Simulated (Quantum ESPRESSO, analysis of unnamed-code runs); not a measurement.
## Vibrations at H_P in BP (F-43m) from displaced atoms (Quantum ESPRESSO)

The cell holds 54 atoms: 27 B, 26 P and 1 H. Cell: a = 9.645 Å, b = 9.645 Å, c = 9.645 Å, α = 60.0°, β = 60.0°, γ = 60.0°. It derives from BP. Nearest the centre at fractional (0.250, 0.583, 0.583): H10 at 0.87 Å, B17 at 2.05 Å, B35 at 2.26 Å, B33 at 2.27 Å, B29 at 2.27 Å, P16 at 3.20 Å, P12 at 3.20 Å, P52 at 3.20 Å.

| Item | Value |
| --- | --- |
| method | Quantum ESPRESSO plane-wave DFT, PBE, GBRV 1.5 PBE potentials; relaxation of all atoms of a defect supercell at fixed charge in a uniform background (and 2 further levels or steps) |
| program | Quantum ESPRESSO 7.5 and analysis of the unnamed code runs 0.2.0 |
| settings of one run | cutoff 612.256 eV, 114 bands, valence H: 1.0, B: 3.0, P: 5.0 e, potential kinds H: us, B: us, P: us |
| cost | 31 runs, 21 min in all on 4 MPI ranks of Arm Neoverse V2, shared host (the runs of this entry) |
| notes | Limits: harmonic modes at zero temperature, one cell at the zone centre, and PBE’s own bond lengths, which move frequencies by a few per cent; hydrogen in a bridge or a short hydrogen bond is strongly anharmonic, and modes on the outer displaced atoms depend on the cut. |
| atoms displaced | 5 |
| highest modes | 2701, 938 (2 modes), 717 (2 modes), 574 cm⁻¹ |
| highest mode lies on | H10, share 0.92 |

The highest mode lies at 2701 cm⁻¹, with a share of 0.92 on H10. In the relaxed cell the nearest neighbours of H10 are B17 at 1.18 Å, P46 at 2.54 Å and P48 at 2.55 Å.

[Hosts, paths, dates, database ids (printed as entryN), source tags and the programs' standing remarks are cut or masked in the printed files.]
